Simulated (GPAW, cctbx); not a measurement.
## Bonding in Al as X-rays see it

Aim: compute the bonding part of the density of Al, find which reflections carry it, and see how it biases an ordinary refinement.

**The experiment.** Differential quantitative convergent-beam electron diffraction (P. N. H. Nakashima, arXiv:2002.01562 (2020), quoting the QCBED work of Nakashima, Smith, Etheridge and Muddle). Static X-ray structure factors in e per atom, the cell's value over the absolute value of its phase sum: 111 8.87 ± 0.01, 200 8.37 ± 0.01, 220 7.31 ± 0.03, 311 6.64 ± 0.06.

The cell is fixed at the measured lattice constants. All numbers below are calculated, apart from the measured values cited.

Structure: Fm-3m (no. 225), a = 4.0497 Å, b = 4.0497 Å, c = 4.0497 Å, α = 90.00°, β = 90.00°, γ = 90.00°.

```
atom  mult.  x  y  z
 Al1      4  0  0  0
```

### 1. Density and charge transfer

X-rays see the whole electron density, so the PAW density is rebuilt with its core regions. Subtracting spherical free atoms from the same code cancels the cores and leaves the deformation density Δρ, the part due to bonding.

Settings: PBE, 700 eV, 17×17×17 k-points, Fermi–Dirac width 0.05 eV; primitive cell of 1 atom.

```console
$ OMP_NUM_THREADS=1 mpirun -n 4 gpaw python run.py > gpaw.log
```

```text
|iter:   1|       0s |   -3.739404 | -0.24 |       |
|iter:   2|       1s |   -3.739723 | -3.26 | -0.97 |
|iter:   3|       1s |   -3.739605c| -3.38 | -0.99 |
|iter:   4|       1s |   -3.739819c| -4.00 | -1.56 |
|iter:   5|       2s |   -3.739824c| -5.90 | -2.89 |
|iter:   6|       2s |   -3.739825c| -6.38 | -3.31 |
|iter:   7|       2s |   -3.739825c| -8.18c| -4.72c|
```

```text
grid (36, 36, 36)  electrons 13.000  moved by bonding 0.146 e
deformation density beyond 0.5 A of the nuclei: max 0.037, min -0.048 e/A^3
atom        x       y       z   Voronoi charge  moment
Al1    0.0000  0.0000  0.0000     -0.000       0.00
mean inner potential of superposed free atoms 16.897 V
total magnetic moment 0.000 muB
```

Deformation density in a plane through the shortest contact of the Al atom at the origin, in 0.01 e/Å³ (clipped at ±99); x from -1.6 to 4.5 Å, y from 2.4 down to -2.4 Å:

```text
  .   .  -4   0   2  -1  -4   .   .  -4  -1   2   0  -4   .   .
 -4  -4  -3   1   2   0  -4  -4  -4  -4   0   2   1  -3  -4  -4
 -2  -2   0   2   3   2   0  -2  -2   0   2   3   2   0  -2  -2
  2   2   2   1   1   1   2   2   2   2   1   1   1   2   2   2
  2   2   0  -2  -3  -2   1   2   2   1  -2  -3  -2   0   2   2
  2   1  -2  -4   .  -4  -2   2   2  -2  -4   .  -4  -2   1   2
  1   1  -3   .   .   .  -3   1   1  -3   .   .   .  -3   1   1
  2   1  -2  -4   .  -4  -2   2   2  -2  -4   .  -4  -2   1   2
  2   2   0  -2  -3  -2   1   2   2   1  -2  -3  -2   0   2   2
  2   2   2   1   1   1   2   2   2   2   1   1   1   2   2   2
 -2  -2   0   2   3   2   0  -2  -2   0   2   3   2   0  -2  -2
 -4  -4  -3   1   2   0  -4  -4  -4  -4   0   2   1  -3  -4  -4
  .   .  -4   0   2  -1  -4   .   .  -4  -1   2   0  -4   .   .
```

Atoms in or within 0.15 Å of the plane: Al (2.9, 0.0), Al (0.0, 0.0) Å. Dots mark points within about 0.45 Å of a nucleus; large values next to them are atomic features.

Along the shortest contact from the Al atom at the map's origin, Al–Al at 2.86 Å, Δρ is +0.02 e/Å³ at the midpoint: little piles up between the atoms, as is usual in a metallic crystal, which this run finds. Point values carry grid noise of about 0.01 e/Å³. The run needed 7 iterations, 6.3 s on 4 cores of Arm Neoverse V1 (shared host), peak memory 0.63 GiB.

### 2. From the density to structure factors

The Fourier components of Δρ, added to those of the free atoms, give the static X-ray structure factors; the Mott–Bethe relation turns them into the Fourier components V of the potential that fast electrons feel.

```text
static structure factors of the conventional cell: F in electrons, V (Mott-Bethe) in volts
   h  k  l      d  |F| table  |F| free   |F| DFT   change   |V| free  |V| DFT  change %
   1  1  1  2.3381    35.804    35.814    35.530   -0.284     6.107    6.214      1.8
   0  2  0  2.0248    34.010    33.981    33.594   -0.387     5.098    5.208      2.1
   0  2  2  1.4318    29.297    29.206    29.290    0.084     3.225    3.213     -0.4
   1  3  1  1.2210    26.653    26.560    26.644    0.084     2.618    2.609     -0.3
   2  2  2  1.1690    25.859    25.769    25.876    0.107     2.474    2.464     -0.4
   0  4  0  1.0124    23.027    22.953    23.001    0.048     2.055    2.051     -0.2
   1  3  3  0.9291    21.213    21.153    21.190    0.037     1.838    1.835     -0.1
   0  4  2  0.9055    20.660    20.604    20.635    0.031     1.777    1.775     -0.1
```

The largest X-ray change is -0.39 e on 020, 1.1 % of |F|. For electrons V goes as (Z − F)/g², so a change of F counts against Z − F, which is small at low angle and wherever the atoms' terms cancel: |V| of 020 moves by +2.1 % (5.10 to 5.21 V) against -1.1 % in |F|. The last three rows change by 0.05 e or less, against 0.39 e at the top: the effect is concentrated at low angle. The tabulated Hartree–Fock atoms differ from the free DFT atoms by up to 0.09 e, so the choice of reference atom matters too.

Against the measurement (e per atom, the cell's value over the absolute value of its phase sum):

```
hkl  measured  s.u.  free atoms    PBE   error
111      8.87  0.01       8.954  8.883  +0.013
200      8.37  0.01       8.495  8.399  +0.029
220      7.31  0.03       7.301  7.322  +0.013
311      6.64  0.06       6.640  6.661  +0.021
```

R = Σ|ΔF|/ΣF goes from 0.70 % for free atoms to 0.24 % with bonding; the worst miss is 200, +0.029 e, 2.9 s.u.

### 3. Which functional?

The same geometry is run with other functionals, to see whether the bonding signal is larger than the spread between approximations. Free atoms are LDA for LDA and PBE otherwise; meta-GGAs and hybrids keep PBE cores. Any other changed setting is in the row's label.

```
   run  ΔF 020 (e)  ΔF 111 (e)  ΔF 222 (e)  moved (e)  R vs measured (%)   time
   PBE      -0.387      -0.284      +0.107      0.146               0.24  6.3 s
   LDA      -0.381      -0.267      +0.108      0.141               0.19  5.6 s
  RPBE      -0.401      -0.308      +0.126      0.156               0.24  5.8 s
revPBE      -0.398      -0.303      +0.123      0.154               0.24  5.8 s
  SCAN      -0.376      -0.334      +0.100      0.153               0.20   18 s
r2SCAN      -0.433      -0.362      +0.111      0.171               0.19   16 s
```

At the base's settings ΔF(020) spans -0.433 to -0.376 e, a spread of 15 % of the PBE value; over the three listed reflections the spread is at most 33 %, so the sign holds and the size hangs on the functional. Against experiment the order is LDA (0.19 %), r2SCAN (0.19 %), SCAN (0.20 %) and PBE (0.24 %), last RPBE (0.24 %). The mean s.u. is 0.35 % on the same scale. Times are from shared hosts.

### 4. Refining ordinary atoms against data with bonding

Routine crystallography fits spherical atoms. To see the bias, intensities are simulated from tabulated atoms plus the DFT change ΔF, so that bonding alone can misfit (1066 reflections of the full sphere, merged to the counts below, to 0.4 Å, 0.5 % proportional noise plus counting noise, assumed isotropic U as listed, Δρ smeared by the mean U) and refined with cctbx over different ranges.

```
                   range  data      R1  GooF  U Al1 (true 0.006)  largest shift (Å)  Δρ max, min (e/Å³)
                all data    46  0.0029  1.62              0.0060             0.0000         0.04, -0.05
low resolution, d > 0.84     8  0.0035  2.77              0.0056             0.0000         0.04, -0.02
    high order, d < 0.75    35  0.0017  0.84              0.0060             0.0000         0.04, -0.02
```

With all data GooF is 1.62, so the misfit of spherical atoms stands above the noise; the top residual peak lies 2.02 Å from Al and 2.02 Å from Al. No U is off by more than 3 s.u. at low resolution. Symmetry fixes every coordinate, so the shifts are zero by construction.

### 5. Answer

Bonding moves 0.15 e in the primitive cell of Al and changes the structure factors of the conventional cell in the table above by at most 0.39 e (020, 1.1 %). That takes R against the measured values from 0.70 to 0.24 %, though 311 gets worse. The shortest bond, Al–Al, has Δρ = +0.02 e/Å³ at its midpoint, with no localised bond charge. At the base's settings ΔF(020) spans -0.433 to -0.376 e, a spread of 15 % of the PBE value; over the three listed reflections the spread is at most 33 %, so the sign holds and the size hangs on the functional. With all data GooF is 1.62, so the misfit of spherical atoms stands above the noise. Limits: static density, frozen cores, no spin–orbit coupling.

[Outputs are excerpts: Python notices, other lines and further rows are left out; steps that failed or that the build refused (PBEsol, TPSS) are not shown.]

[Logs are printed without paths, hosts, clocks, repeated set-up lines and the standing remarks that a program may print on its own settings, such as how far it seeks lower states.]
